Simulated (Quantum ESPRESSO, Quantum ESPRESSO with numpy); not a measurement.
# Band extrema and thermoelectric coefficients of CdTe, part 4 of 4

Aim: where do the bands of CdTe have their extrema, how heavy are electrons and holes, and what Seebeck coefficient follows?

Quantum ESPRESSO 7.5; DFT LDA, scalar-relativistic, plane waves, GBRV ultrasoft pseudopotentials.

So far, gap on the ground-state mesh (eV): step 2 (a first look on a coarse mesh) 0.598; step 3 (ground state) 0.601.

The database entry behind the starting cell differs from later determinations by our own check (an axis about 1.1 % short against later determinations), so it need not match the best structure at ambient conditions.

### Step 6. Effective masses

Central differences along 13 directions give the curvature at each extremum. Two step lengths are used, which the caption names.

The input, bands.in:

```
&CONTROL
  verbosity = 'high'
  calculation = 'bands'
  prefix      = 'x'
  outdir      = './tmp'
  pseudo_dir  = './pseudo'
/
&SYSTEM
  nbnd = 17
  ibrav       = 0
  nat         = 2
  ntyp        = 2
  ecutwfc     = 40.0
  ecutrho     = 240.0
  occupations = 'fixed'
/
&ELECTRONS
  diago_full_acc = .true.
  diago_thr_init = 1.0d-9
  conv_thr         = 1.0d-12
  mixing_beta      = 0.7
  electron_maxstep = 100
/
ATOMIC_SPECIES
 Cd    112.4140  Cd.upf
 Te    127.6000  Te.upf
CELL_PARAMETERS angstrom
     0.000000000    3.205000000    3.205000000
     3.205000000    0.000000000    3.205000000
     3.205000000    3.205000000    0.000000000
ATOMIC_POSITIONS crystal
 Cd     0.000000000   0.000000000   0.000000000
 Te     0.250000000   0.250000000   0.250000000
K_POINTS crystal
 106
   0.000000000  0.000000000  0.000000000 1
   0.000000000  0.004080733  0.004080733 1
   0.004080733  0.000000000  0.004080733 1
   0.004080733  0.004080733  0.000000000 1
   0.002885514  0.002885514  0.005771028 1
  -0.002885514  0.002885514  0.000000000 1
   0.002885514  0.005771028  0.002885514 1
  -0.002885514  0.000000000  0.002885514 1
      [... 98 more points cut here ...]
```

Run with:

```bash
> OMP_NUM_THREADS=1 mpirun -n 4 pw.x -nk 4 -in bands.in > bands.out
```

What it wrote:

```text
[banner, memory and clock lines left out]
Program PWSCF v.7.5

     Atomic positions and unit cell read from directory:
     ./tmp/x.save/

     Message from routine setup:
     using ibrav=0 with symmetry is DISCOURAGED, use correct ibrav instead

     G-vector sticks info

     bravais-lattice index     =            0
     lattice parameter (alat)  =       8.5653  a.u.
     unit-cell volume          =     444.3352 (a.u.)^3
     number of atoms/cell      =            2
     number of atomic types    =            2
     number of electrons       =        18.00
     number of Kohn-Sham states=           17
     kinetic-energy cutoff     =      40.0000  Ry
     charge density cutoff     =     240.0000  Ry
     Exchange-correlation= SLA  PZ   NOGX NOGC
                           (   1   1   0   0   0   0   0)

     celldm(1)=   8.565287  celldm(2)=   0.000000  celldm(3)=   0.000000
     celldm(4)=   0.000000  celldm(5)=   0.000000  celldm(6)=   0.000000

     crystal axes: (cart. coord. in units of alat)
               a(1) = (   0.000000   0.707107   0.707107 )
               a(2) = (   0.707107   0.000000   0.707107 )
               a(3) = (   0.707107   0.707107   0.000000 )

     reciprocal axes: (cart. coord. in units 2 pi/alat)
               b(1) = ( -0.707107  0.707107  0.707107 )
               b(2) = (  0.707107 -0.707107  0.707107 )
               b(3) = (  0.707107  0.707107 -0.707107 )

     PseudoPot. # 1 for Cd read from file:
     ./pseudo/Cd.upf
     Pseudo is Ultrasoft + core correction, Zval = 12.0
     Using radial grid of  889 points,  6 beta functions with:
                l(1) =   0
                l(2) =   0
                l(3) =   1
                l(4) =   1
                l(5) =   2
                l(6) =   2
     Q(r) pseudized with  6 coefficients,  rinner =    1.000   1.000   1.000
                                                       1.000   1.000

     PseudoPot. # 2 for Te read from file:
     ./pseudo/Te.upf
     Pseudo is Ultrasoft + core correction, Zval =  6.0
     Using radial grid of  891 points,  5 beta functions with:
                l(1) =   0
                l(2) =   0
                l(3) =   1
                l(4) =   1
                l(5) =   2
     Q(r) pseudized with  6 coefficients,  rinner =    1.800   1.800   1.800
                                                       1.800   1.800

     atomic species   valence    mass     pseudopotential
     Cd               12.00   112.41400     Cd( 1.00)
     Te                6.00   127.60000     Te( 1.00)

     24 Sym. Ops. (no inversion) found

   Cartesian axes

     site n.     atom                  positions (alat units)
         1        Cd     tau(   1) = (   0.0000000   0.0000000   0.0000000  )
         2        Te     tau(   2) = (   0.3535534   0.3535534   0.3535534  )

   Crystallographic axes

     site n.     atom                  positions (cryst. coord.)
         1        Cd     tau(   1) = (  0.0000000  0.0000000  0.0000000  )
         2        Te     tau(   2) = (  0.2500000  0.2500000  0.2500000  )

     number of k points=   106
                       cart. coord. in units 2pi/alat
        k(    1) = (   0.0000000   0.0000000   0.0000000), wk =   0.0188679
        k(    2) = (   0.0057710  -0.0000000   0.0000000), wk =   0.0188679
        k(    3) = (  -0.0000000   0.0057710   0.0000000), wk =   0.0188679
        k(    4) = (   0.0000000  -0.0000000   0.0057710), wk =   0.0188679
        k(    5) = (   0.0040807   0.0040807   0.0000000), wk =   0.0188679
        k(    6) = (   0.0040807  -0.0040807   0.0000000), wk =   0.0188679
        [...]

                       cryst. coord.
        k(    1) = (   0.0000000   0.0000000   0.0000000), wk =   0.0188679
        k(    2) = (   0.0000000   0.0040807   0.0040807), wk =   0.0188679
        k(    3) = (   0.0040807   0.0000000   0.0040807), wk =   0.0188679
        k(    4) = (   0.0040807   0.0040807   0.0000000), wk =   0.0188679
        k(    5) = (   0.0028855   0.0028855   0.0057710), wk =   0.0188679
        k(    6) = (  -0.0028855   0.0028855   0.0000000), wk =   0.0188679
        [...]

     Dense  grid:    27941 G-vectors     FFT dimensions: (  45,  45,  45)

     Smooth grid:    15089 G-vectors     FFT dimensions: (  36,  36,  36)

     Dynamical RAM for                 wfc:       0.49 MB

     Dynamical RAM for     wfc (w. buffer):       0.49 MB

     Dynamical RAM for           str. fact:       0.85 MB

     Dynamical RAM for           local pot:       0.00 MB

     Dynamical RAM for          nlocal pot:       0.90 MB

     Dynamical RAM for                qrad:       2.49 MB

     Dynamical RAM for          rho,v,vnew:       3.36 MB

     Dynamical RAM for           G-vectors:       1.71 MB

     Dynamical RAM for          h,s,v(r/c):       0.05 MB

     Dynamical RAM for          <psi|beta>:       0.01 MB

     Dynamical RAM for                 psi:       0.98 MB

     Dynamical RAM for                hpsi:       0.98 MB

     Dynamical RAM for                spsi:       0.98 MB

     Dynamical RAM for      wfcinit/wfcrot:       0.99 MB

     Dynamical RAM for           addusdens:      20.25 MB

     The potential is recalculated from file :
     ./tmp/x.save/charge-density

     negative rho (up, down):  2.137E-02 0.000E+00
     Starting wfcs are   13 randomized atomic wfcs +    4 random wfcs

     Band Structure Calculation
     Davidson diagonalization with overlap

     Computing kpt #:     1  of    27 on this pool

     Computing kpt #:     2  of    27 on this pool

     Computing kpt #:     3  of    27 on this pool

     Computing kpt #:     4  of    27 on this pool

     Computing kpt #:     5  of    27 on this pool

     Computing kpt #:     6  of    27 on this pool

     Computing kpt #:     7  of    27 on this pool

     Computing kpt #:     8  of    27 on this pool

     Computing kpt #:     9  of    27 on this pool

     Computing kpt #:    10  of    27 on this pool

     Computing kpt #:    11  of    27 on this pool

     Computing kpt #:    12  of    27 on this pool

     Computing kpt #:    13  of    27 on this pool

     Computing kpt #:    14  of    27 on this pool

     Computing kpt #:    15  of    27 on this pool

     Computing kpt #:    16  of    27 on this pool

[...]
Computing kpt #:    20  of    27 on this pool

     Computing kpt #:    21  of    27 on this pool

     Computing kpt #:    22  of    27 on this pool

     Computing kpt #:    23  of    27 on this pool

     Computing kpt #:    24  of    27 on this pool

     Computing kpt #:    25  of    27 on this pool

     Computing kpt #:    26  of    27 on this pool

     Computing kpt #:    27  of    27 on this pool

     ethr =  1.00E-09,  avg # of iterations = 71.0

     End of band structure calculation

          k = 0.0000 0.0000 0.0000 (  1917 PWs)   bands (ev):

    -6.2524  -3.1147  -3.1147  -3.1147  -2.8239  -2.8239   5.2404   5.2404
     5.2404   5.8411   9.6838   9.6838   9.6838  12.7109  14.7735  14.7735
    15.4643

          k = 0.0058-0.0000 0.0000 (  1917 PWs)   bands (ev):

    -6.2523  -3.1146  -3.1146  -3.1146  -2.8239  -2.8239   5.2355   5.2399
     5.2399   5.8460   9.6828   9.6845   9.6845  12.7123  14.7659  14.7736
    15.4648

          k =-0.0000 0.0058 0.0000 (  1917 PWs)   bands (ev):

    -6.2523  -3.1146  -3.1146  -3.1146  -2.8239  -2.8239   5.2355   5.2399
     5.2399   5.8460   9.6828   9.6845   9.6845  12.7123  14.7659  14.7736
    15.4648

          k = 0.0000-0.0000 0.0058 (  1917 PWs)   bands (ev):

    -6.2523  -3.1146  -3.1146  -3.1146  -2.8239  -2.8239   5.2355   5.2399
     5.2399   5.8460   9.6828   9.6845   9.6845  12.7123  14.7659  14.7736
    15.4648

     [... levels at further points cut ...]
          k = 0.0125-0.0125-0.0125 (  1917 PWs)   bands (ev):

    -6.2510  -3.1144  -3.1144  -3.1138  -2.8239  -2.8239   5.1706   5.2370
     5.2370   5.9038   9.6800   9.6890   9.6890  12.7314  14.7251  14.7251
    15.4445

     XML data file, pseudopotentials, collected wavefunctions
```

Wall time 15 s (4 MPI ranks of Arm Neoverse V2, shared host); peak memory 0.09 GiB; 62 s of CPU time.

Numbers from this step:

* gap: 0.6007 eV
* least direct gap at the extrema: 0.6007 eV

Principal masses from central differences at 0.008 and 0.03 1/Å; none where several bands meet, where no mass tensor could be fitted or where the gap at the point is too small for a parabola; 0.04 and 0.08 1/Å away from Γ, extrapolated to zero step, since the plane-wave count jumps with k. Band extrema:

```tsv
band	point	k1	k2	k3	valleys in the zone	degeneracy	E - E_VBM (eV)	direct gap there (eV)	m1 (m_e)	m2 (m_e)	m3 (m_e)	DOS mass of one valley (m_e)	conductivity mass (m_e)	non-parabolicity (1/eV)
conduction	Γ	0	0	0	1	1	0.6007	0.6007	0.0492	0.0492	0.0492	0.0492	0.0492	1.7
valence	Γ	0	0	0	1	3	0	0.6007	-	-	-	-	-	-
```

Cartesian directions of the cell. Directional masses, by row:

```tsv
band	point	branch from the edge	offset from the edge (eV)	m along 100 (m_e)	m along 010 (m_e)	m along 001 (m_e)	m along 110 (m_e)	m along 101 (m_e)	m along 011 (m_e)	m along 111 (m_e)
conduction	Γ	1	0	0.0492	0.0492	0.0492	0.0492	0.0492	0.0492	0.0493
valence	Γ	1	0	0.469	0.469	0.469	2.43	2.43	2.43	1.02
valence	Γ	2	0	0.469	0.469	0.469	0.469	0.469	0.469	1.02
valence	Γ	3	0	0.0498	0.0498	0.0498	0.0459	0.0459	0.0459	0.0448
```

The band alignment (eV, zero at the valence-band maximum):

```tsv
	energy (eV)
conduction Γ	0.60
valence Γ	0.00
valence Γ	0.00
valence Γ	0.00
```

The refined gap is 0.601 eV, within a few meV of the value on the ground-state mesh. The valence top is threefold here, which spin–orbit coupling would split.

### Step 7. Boltzmann transport at constant relaxation time

Boltzmann transport with one relaxation time: doping only moves the chemical potential, and τ drops out of the Seebeck and Hall coefficients.

This step: DFT LDA, scalar-relativistic, plane waves, GBRV ultrasoft pseudopotentials (Quantum ESPRESSO with numpy post-processing).

Numbers from this step:

| Item | Value |
| --- | --- |
| hole density-of-states mass at 300 K | 1.42 m_e, all valleys |
| electron density-of-states mass at 300 K | 0.0617 m_e, all valleys; rough where light |
| gap used | 0.6007 eV |

Rigid bands, constant relaxation time; rows that the mesh does not resolve are left out; x, y and z agree. Transport, by row:

```tsv
T (K)	doping (cm^-3, + holes)	mu - E_VBM (eV)	S x (uV/K)	sigma/tau x (1/(Ω m s))	kappa_e/tau x (W/(m K s))	S² sigma/tau x (W/(m K² s))	R_H, B along z (cm³/C)	Lorenz number (1e-8 V²/K²)	conductivity mass (m_e)	minority/majority carriers	mean S with tau ~ 1/DOS (uV/K)
300	-1.00e21	1.829	-37	8.70e19	6.30e14	1.19e11	-0.00472	2.42	0.324	8.10e-33	-8
300	-3.00e20	1.599	-19.8	2.82e19	2.25e14	1.11e10	-0.0177	2.66	0.299	2.00e-28	24.3
300	-1.00e20	1.274	-16.6	1.44e19	1.06e14	3.96e9	-0.0604	2.44	0.195	1.70e-22	9.1
300	-3.00e19	1	-24.7	6.80e18	4.91e13	4.14e9	-0.207	2.4	0.124	2.20e-17	-6.8
300	1.00e17	0.1564	755.2	5.39e15	2.99e10	3.07e9	78	1.85	0.523	1.30e-7	699.3
300	1.00e18	0.0967	556.9	5.39e16	2.99e11	1.67e10	7.79	1.85	0.523	1.30e-9	501.5
300	3.00e18	0.0679	462.5	1.62e17	8.97e11	3.46e10	2.59	1.85	0.522	1.40e-10	407.8
300	1.00e19	0.0354	359.8	5.42e17	3.00e12	7.02e10	0.768	1.84	0.52	1.20e-11	307.1
300	3.00e19	0.0033	267.9	1.64e18	9.07e12	1.18e11	0.25	1.84	0.515	1.20e-12	220.7
300	1.00e20	-0.0403	171.1	5.59e18	3.15e13	1.64e11	0.0705	1.88	0.504	6.60e-14	136.8
300	3.00e20	-0.102	93.4	1.68e19	1.05e14	1.46e11	0.022	2.09	0.504	2.00e-15	66.9
300	1.00e21	-0.231	45.4	5.12e19	3.62e14	1.05e11	0.00595	2.36	0.551	4.10e-18	25.9
600	-3.00e20	1.574	-49.4	2.88e19	5.28e14	7.02e10	-0.0179	3.06	0.294	2.60e-14	31.2
600	-1.00e20	1.264	-34	1.43e19	2.10e14	1.65e10	-0.0611	2.46	0.198	3.10e-11	10.7
600	-3.00e19	0.9884	-52.2	6.60e18	9.21e13	1.80e10	-0.211	2.33	0.128	2.20e-8	-8.6
600	-1.00e19	0.8116	-88.8	2.91e18	3.77e13	2.29e10	-0.639	2.16	0.0969	2.00e-6	-32.3
600	-1.00e18	0.604	-236.2	3.64e17	4.15e12	2.03e10	-6.37	1.9	0.0774	0.0011	-182.2
600	-1.00e17	0.4793	-395.3	4.28e16	1.27e12	6.68e9	-54.9	4.97	-	0.11	-363.9
600	1.00e17	0.3645	204.3	1.08e16	3.40e12	4.52e8	-76.8	52.3	-	0.11	-536.2
600	1.00e18	0.2514	625.3	5.51e16	1.23e12	2.15e10	6.28	3.72	0.512	0.0014	-60.9
600	3.00e18	0.1944	543	1.64e17	1.95e12	4.82e10	2.26	1.98	0.517	1.60e-4	374.3
600	1.00e19	0.1313	441	5.45e17	5.84e12	1.06e11	0.681	1.79	0.517	1.40e-5	384.1
600	3.00e19	0.0719	347.2	1.64e18	1.75e13	1.97e11	0.226	1.78	0.517	1.50e-6	301.5
600	1.00e20	7.00e-4	246.3	5.44e18	5.96e13	3.30e11	0.0664	1.82	0.518	1.10e-7	204.3
600	3.00e20	-0.0809	160.3	1.61e19	1.89e14	4.14e11	0.0213	1.95	0.525	7.60e-9	121.5
600	1.00e21	-0.2211	87.1	5.05e19	6.64e14	3.84e11	0.00582	2.19	0.558	1.50e-10	53.7
900	-1.00e20	1.246	-55.4	1.40e19	3.32e14	4.29e10	-0.0623	2.64	0.201	2.60e-7	11.7
900	-3.00e19	0.9683	-79.6	6.31e18	1.29e14	4.00e10	-0.217	2.27	0.134	3.10e-5	-15.9
900	-1.00e19	0.7847	-128.4	2.70e18	5.05e13	4.44e10	-0.654	2.08	0.105	0.001	-59.8
900	-3.00e18	0.6436	-202.3	9.44e17	1.99e13	3.86e10	-2.12	2.34	0.0914	0.02	-141.7
900	-1.00e18	0.5548	-250.4	3.93e17	1.76e13	2.47e10	-5.18	4.97	-	0.16	-216.3
900	-1.00e17	0.4891	-213.7	2.04e17	2.64e13	9.30e9	-9.05	14.4	-	0.82	-279.9
900	1.00e17	0.4732	-177.7	1.78e17	2.96e13	5.62e9	-9.72	18.5	-	0.82	-295.9
900	1.00e18	0.4124	100.7	1.34e17	3.85e13	1.36e9	-7.16	31.8	-	0.18	-354.2
900	3.00e18	0.3399	432.6	1.91e17	2.89e13	3.58e10	-0.146	16.8	0.455	0.028	-381.5
900	1.00e19	0.2477	474.5	5.38e17	1.79e13	1.21e11	0.553	3.69	0.525	0.0026	-121.8
900	3.00e19	0.1607	396.1	1.59e18	2.89e13	2.49e11	0.209	2.02	0.533	2.80e-4	226
900	1.00e20	0.0601	296.1	5.26e18	8.78e13	4.61e11	0.0629	1.86	0.536	2.30e-5	237.5
900	3.00e20	-0.0451	207.4	1.56e19	2.68e14	6.69e11	0.0204	1.91	0.543	2.00e-6	160.6
900	1.00e21	-0.2032	123.5	4.94e19	9.29e14	7.54e11	0.00564	2.09	0.57	7.80e-8	80.7
```

Mean of the diagonal. The Seebeck coefficient by p-type doping:

```tsv
p-type doping (cm^-3)	300 K (μV/K)	600 K (μV/K)	900 K (μV/K)
1.0e17	755	204	-178
1.0e18	557	625	101
3.0e18	462	543	433
1.0e19	360	441	474
3.0e19	268	347	396
1.0e20	171	246	296
3.0e20	93.4	160	207
1.0e21	45.4	87.1	124
```

Density of states against energy, zero at the valence-band maximum; read off at these points:

energy (eV), density of states (states/eV/cell) and a bar:
```
    -1.50       2.05 ##############################
    -1.40       1.95 #############################
    -1.30       2.01 #############################
    -1.20       1.94 ############################
    -1.10       1.86 ###########################
    -1.00       1.82 ###########################
    -0.90       1.95 ############################
    -0.80       1.53 ######################
    -0.70       1.12 ################
    -0.60       0.97 ##############
    -0.50       0.81 ############
    -0.40       0.64 #########
    -0.30       0.54 ########
    -0.20       0.41 ######
    -0.10       0.27 ####
     0.00       0.02 
     0.10       0.00 
     0.20       0.00 
     0.30       0.00 
     0.40       0.00 
     0.50       0.00 
     0.60       0.00 
     0.70       0.00 
     0.80       0.00 
     0.90       0.01 
     1.00       0.01 
     1.10       0.02 
     1.20       0.02 
     1.30       0.03 
     1.40       0.05 #
     1.50       0.05 #
     1.60       0.08 #
     1.70       0.16 ##
     1.80       0.31 ####
     1.90       0.45 #######
     2.00       0.44 ######
     2.08       0.53 ########
     2.10       0.46 #######
```

The hot, lightly doped rows show conduction by both carriers. Its onset is set by the gap, which a semilocal level does not get right.

Settings: bands on 18×18×18 points, 1247 star functions (5 a point), sums on 108×108×108; no shift of the gap.

The thermal density-of-states mass of electrons, 0.062 mₑ, differs from 0.049 mₑ from the curvature and the valley count: the sum on the mesh is rough for so light a band.

### Step 8. Results

- gap: 0.601 eV, direct
- valence-band maximum: Γ
- conduction-band minimum: Γ
- electron masses (mₑ): 0.0492, 0.0492, 0.0492
- hole masses along [100], from the top branch down (mₑ): 0.469, 0.469, 0.0498
- hole masses along [111], from the top branch down (mₑ): 1.02, 1.02, 0.0448
- Seebeck coefficient at 300 K, p-type 1e19 cm⁻³ (x, y, z): 360, 360, 360 µV/K

CdTe has a direct gap of 0.60 eV at this level, from Γ to Γ, with conductivity masses of 0.049 mₑ (from the curvature) for electrons and 0.52 mₑ (thermal average) for holes. The conduction valley is nearly isotropic. It turns non-parabolic quickly (1.7 per eV), so the mass rises with filling. The valence top is 3-fold degenerate, so holes have several branches whose masses depend on direction. Spin–orbit coupling, left out here, would split a branch off, which lowers the hole density of states and the p-type Seebeck coefficient. At 1e20 cm⁻³ and 300 K the power factor over τ is larger for holes, by a factor of 41; equal relaxation times are assumed, which favours heavy bands. At low doping and high temperature, carriers excited across this gap cut the Seebeck coefficient and raise the Lorenz number. In a two-band k·p picture mₑ/m* = 1 + E_P/E_g, which gives a Kane energy of 12 eV: the mass scales with the gap, so a level that opens the gap makes the electrons heavier. Between 1e17 and 1e18 cm⁻³ the Seebeck coefficient of holes falls by 198 µV/K, the (k/e) ln 10 = 198 µV/K a decade of a non-degenerate gas. The Lorenz number goes from 1.85 there (1.86 for one parabolic band at constant τ) to 2.36 at 1e21 cm⁻³, near the degenerate limit of 2.44, in 1e-8 V²/K². Semilocal functionals usually give gaps that are too small, and light masses that are too light along with them. Spin–orbit coupling is left out, which can shift and split bands of the heavier elements.

[Launcher and loader lines and one remark on files are left out of these logs.]

[Logs are printed without paths, hosts, clocks, repeated set-up lines and the standing remarks that a program may print on its own settings, such as how far it seeks lower states.]

[Hosts, paths, dates, database ids (printed as entryN), source tags and the programs' standing remarks are cut or masked in the printed files.]
